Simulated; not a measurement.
# Bilayer T-PtS2: surface electronic structure, part 3 of 3

How far below the vacuum do the levels of bilayer T-PtS2 lie, and where along the normal do they sit? Spin–orbit coupling is left out of the bands unless a step names it.

DFT, PBE, plane-wave PAW, default files, scalar-relativistic.

So far, gap on the k-mesh (eV): step 2 (the crystal that the slab is cut from) 0.840.

## Step 4: Layer-resolved bands, DOS and potential (continued)

Regions along c: top from 13.0 to 18.8 Å, middle from 9.3 to 13.0 Å.

States with weight above 0.08 nearest the zero at K of the zone, within the window kept, -7.5 to 5.5 eV (levels that the program groups as degenerate share a row):

| E (eV) | weight, total | weight, top | weight, middle |
| --- | --- | --- | --- |
| -4.42 | 2.00 | 0.77 | 0.45 |
| -4.30 | 2.00 | 0.75 | 0.48 |
| -3.67 | 1.00 | 0.31 | 0.37 |
| -3.41 | 1.00 | 0.38 | 0.23 |
| -3.39 | 1.00 | 0.39 | 0.23 |
| -2.73 | 1.00 | 0.25 | 0.51 |
| -1.88 | 2.00 | 0.73 | 0.53 |
| -1.48 | 2.00 | 0.79 | 0.41 |
| 0.93 | 2.00 | 0.73 | 0.53 |
| 1.92 | 2.00 | 0.62 | 0.75 |

States with weight above 0.08 nearest the zero at Γ of the zone, within the window kept, -7.5 to 5.5 eV (levels that the program groups as degenerate share a row):

| E (eV) | weight, total | weight, top | weight, middle |
| --- | --- | --- | --- |
| -3.80 | 2.00 | 0.78 | 0.43 |
| -3.77 | 2.00 | 0.78 | 0.42 |
| -2.33 | 1.00 | 0.25 | 0.50 |
| -1.70 | 1.00 | 0.40 | 0.21 |
| -1.69 | 1.00 | 0.39 | 0.23 |
| -1.41 | 2.00 | 0.50 | 1.00 |
| -1.12 | 2.00 | 0.57 | 0.86 |
| -0.21 | 1.00 | 0.21 | 0.58 |
| 1.99 | 2.00 | 0.67 | 0.65 |
| 2.54 | 2.00 | 0.65 | 0.71 |

States with weight above 0.08 nearest the zero at M of the zone, within the window kept, -7.5 to 5.5 eV (levels that the program groups as degenerate share a row):

| E (eV) | weight, total | weight, top | weight, middle |
| --- | --- | --- | --- |
| -3.02 | 1.00 | 0.40 | 0.20 |
| -2.91 | 1.00 | 0.39 | 0.21 |
| -2.77 | 1.00 | 0.30 | 0.40 |
| -2.60 | 1.00 | 0.41 | 0.17 |
| -2.50 | 1.00 | 0.44 | 0.12 |
| -1.59 | 1.00 | 0.22 | 0.55 |
| 1.63 | 1.00 | 0.35 | 0.30 |
| 1.67 | 1.00 | 0.32 | 0.36 |
| 2.14 | 1.00 | 0.37 | 0.26 |
| 2.44 | 1.00 | 0.31 | 0.37 |

The largest force component on a free atom is 0.131 eV/Å. The relaxation held a dispersion term that this run leaves out, so the two needn't agree; the term doesn't enter the levels.

## Step 5: Density and potential on the grid

The density, the localisation function and the potential are written on the grid, to look at the bonding.

Input file input.yaml:

```yaml
crystal:
  lattice:
    - [3.561024357, 0.0, 0.0]
    - [-1.7805121785, 3.0839375566, 0.0]
    - [0.0, 0.0, 22.3264152]
  atoms:
    - { symbol: S, position: [0.3333333333, 0.6666666667, 0.6599141162] }
    - { symbol: Pt, position: [0.0, 0.0, 0.6042914612] }
    - { symbol: S, position: [0.6666666667, 0.3333333333, 0.5501402884] }
    - { symbol: S, position: [0.3333333333, 0.6666666667, 0.4498597116] }
    - { symbol: Pt, position: [0.0, 0.0, 0.3957085388] }
    - { symbol: S, position: [0.6666666667, 0.3333333333, 0.3400858838] }
kpoints:
  mp_grid: { grid: [12, 12, 1] }
scf:
  occupations: { method: fermi_dirac, width: 0.02 }
  n_extra_bands: 8
hamiltonian:
  xc: pbe
  pseudopotentials: { kind: paw }
output:
  forces: true
  write_density: true
  write_potential: true
  elf: true
  volumetric_format: npy
```

Started as:

```console
dft run input.yaml --threads 2 --pin off --max-ram 4096MiB --backend cpu --events-out ev --progress --plain --runs-dir out
```

Numbers of over 12 decimals in the logs are rounded to 6 here.

What it wrote:

```text
[...]
Crystal: 6 atoms, lattice volume = 245.188 Å³
Basis set: ecut = 420 eV, 4749 PW (Γ), exchange–correlation on 48×48×300 points (8 copies of the dense FFT grid, shifted against one another)
Bands: 38, of which v1, the nominal top of the filled ones, is band 30 counted from 1 (29 counted from 0)
Symmetry: 12 space group operations
[...]
k-points: 19 of 144
[...]
SCF iter   1: F=—  HF=-28656.350588 eV  |F-HF|=—  |Δ(HF+E_count)|=         —  Δρ=2.26e-3  dr2=1.96e-2  ethr=1.77e-3  ⟨swp⟩=10.9  Hψ=3910  notcnv=0  defer=1
[...]
SCF iter   8: F=-28656.350774 eV  HF=-28656.350774 eV  |F-HF|=1.46e-8  |Δ(HF+E_count)|=   2.45e-8  Δρ=2.06e-6  dr2=2.81e-8  ethr=1.67e-10  ⟨swp⟩=17.5  Hψ=6715  notcnv=0
SCF 1 converged in 8 iterations: F = -28656.350774 eV  dr2 = 2.81e-8
[...]
SCF converged after 8 iterations
Free energy (F): -28656.350774 eV
[...]
Internal energy: -28656.350774 eV  (E = F + TS)
E sigma→0 (E₀):  -28656.350774 eV
Fermi energy:    2.268673 eV
[...]
--- Forces (eV/Å), atoms counted from 1 ---
  atom   1  S     -0.00000000     0.00000000     0.10492051
  atom   2  Pt     0.00000000    -0.00000000     0.13105974
  atom   3  S     -0.00000000    -0.00000000     0.10562489
  atom   4  S     -0.00000000     0.00000000    -0.10562489
  atom   5  Pt     0.00000000     0.00000000    -0.13105974
  atom   6  S      0.00000000    -0.00000000    -0.10492051
  max |Σ_I F_I| component: 1.62e-17 eV/Å
--- Band table (eV; the first three rows and the last of 19) ---
  k-point 0: bands = [... 26 lower, 0.4713, 0.7555, 0.7555, 1.6687, 3.8668, 3.8668, 4.4205, 4.4205, ... 4 higher]
  k-point 1: bands = [... 26 lower, 0.6078, 0.7991, 0.8498, 1.8807, 3.5125, 3.7328, 4.0064, 4.3312, ... 4 higher]
  k-point 2: bands = [... 26 lower, 0.6698, 0.8354, 0.8994, 1.6907, 3.1735, 3.3336, 3.4940, 4.1489, ... 4 higher]
  k-point 18: bands = [... 26 lower, 0.0008, 0.0008, 0.3974, 0.3974, 2.8077, 2.8077, 3.8019, 3.8019, ... 4 higher]
```

Wall time 4.2 s (2 threads of Intel Xeon Platinum 8488C (Sapphire Rapids), shared host); peak memory 0.6 GiB.

Numbers from this step:

```
ionisation potential, upper face                                    : 5.499 eV
upper vacuum level less the lowest empty level (Kohn–Sham affinity) : 4.731 eV
ionisation potential, lower face                                    : 5.499 eV
```

ELF in the ca plane at fractional y = 0.000, with atoms of Pt within 0.2 Å of it. It is the smooth field of the valence electrons, not physical close to the nuclei.

Ten even steps from '0' (0.00) to '9' (0.70), each cell a mean:
```
00000000000000000001358998632000136899853100
00000000000000000012335775432100234577533210
00000000000000001356764334565212565433467653
00000000000000024799985225798424898522589997
00000000000000025899985225898424898522589998
00000000000000013578875334787313787433578875
00000000000000000134544554453101354455445432
00000000000000000001346897432000134799643200
00000000000000000001369999742000247999963100
```
Columns run along c (16.0 Å, from fractional 0.01 to 0.73 of the cell), rows up along a (3.6 Å). Atoms in or near the plane, at fractional coordinates: Pt at (0.60, 0.00), Pt at (0.40, 0.00).

Valence density in the ca plane at fractional y = 0.000, with atoms of Pt within 0.2 Å of it. It is the smooth field of the valence electrons, not physical close to the nuclei.

Values in units of 1e0 e/Å³, 5 rows by 16 columns, each cell a mean:
```
0.0 0.0 0.0 0.0 0.0 0.0 0.0 0.4 5.4 2.4 0.1 0.1 1.3 6.1 0.8 0.0
0.0 0.0 0.0 0.0 0.0 0.0 0.1 0.3 0.6 0.4 0.2 0.1 0.4 0.6 0.3 0.1
0.0 0.0 0.0 0.0 0.0 0.0 0.1 0.3 0.2 0.3 0.3 0.2 0.4 0.2 0.4 0.1
0.0 0.0 0.0 0.0 0.0 0.0 0.1 0.3 1.2 0.6 0.1 0.1 0.5 1.3 0.4 0.1
0.0 0.0 0.0 0.0 0.0 0.0 0.0 0.5 7.3 3.3 0.1 0.1 1.8 8.2 1.1 0.0
```
Columns run along c (16.0 Å, from fractional 0.01 to 0.73 of the cell), rows up along a (3.6 Å). Atoms in or near the plane, at fractional coordinates: Pt at (0.60, 0.00), Pt at (0.40, 0.00).

Electrostatic potential energy in the ca plane at fractional y = 0.000, with atoms of Pt within 0.2 Å of it. With pseudopotentials it is smooth inside the atoms' cores, unlike the true potential.

Values in eV, 5 rows by 16 columns, each cell a mean:
```
  7   7   7   7   7   7   7  -1 -51 -26   5   6 -14 -56  -8   6
  7   7   7   7   7   7   6   2  -4  -1   4   4   0  -5   1   5
  7   7   7   7   7   7   5   0   3   1   2   3   0   3   0   4
  7   7   7   7   7   7   6   2 -14  -5   4   5  -2 -16   0   6
  7   7   7   7   7   7   7  -2 -59 -33   5   6 -20 -64 -11   6
```
Columns run along c (16.0 Å, from fractional 0.01 to 0.73 of the cell; values clipped at the 3rd and 97th percentile), rows up along a (3.6 Å). Atoms in or near the plane, at fractional coordinates: Pt at (0.60, 0.00), Pt at (0.40, 0.00).

## Step 6: What came out

| Item | Value |
| --- | --- |
| ionisation potential | 5.46 eV |
| electron affinity (Kohn–Sham) | 4.74 eV |

In words: The valence top of bilayer T-PtS2 lies 5.46 eV below the vacuum and the lowest empty level 4.74 eV. The gap on the path is indirect, from a point between K and Γ to a point between Γ and M. At 1486.7 eV the valence spectrum has its highest listed peaks within 13 eV at 1.7 eV (Pt 5d), 2.1 eV (Pt 5d), 3.0 eV (Pt 5d), 4.4 eV (Pt 5d) and 6.1 eV (Pt 5d). The shell named is the one with most of the intensity, cross sections included, not always the one with most states there. Where the k-mesh misses a band edge that the path finds, ionisation potential and affinity are moved to the path's edges (step: bands). Spin–orbit coupling is left out, which matters for the heavy atoms here. The affinity uses the Kohn–Sham gap, which is too small, so the true affinity is lower and the true ionisation potential usually higher.

[Logs are printed without paths, hosts, clocks, repeated set-up lines and the standing remarks that a program may print on its own settings, such as how far it seeks lower states.]

[Hosts, paths, dates, database ids (printed as entryN), source tags and the programs' standing remarks are cut or masked in the printed files.]

[Maps of the electrostatic potential energy from the program leave out the sawtooth potential of an applied field or a dipole correction, so their vacuum need not be flat; work functions include it.]
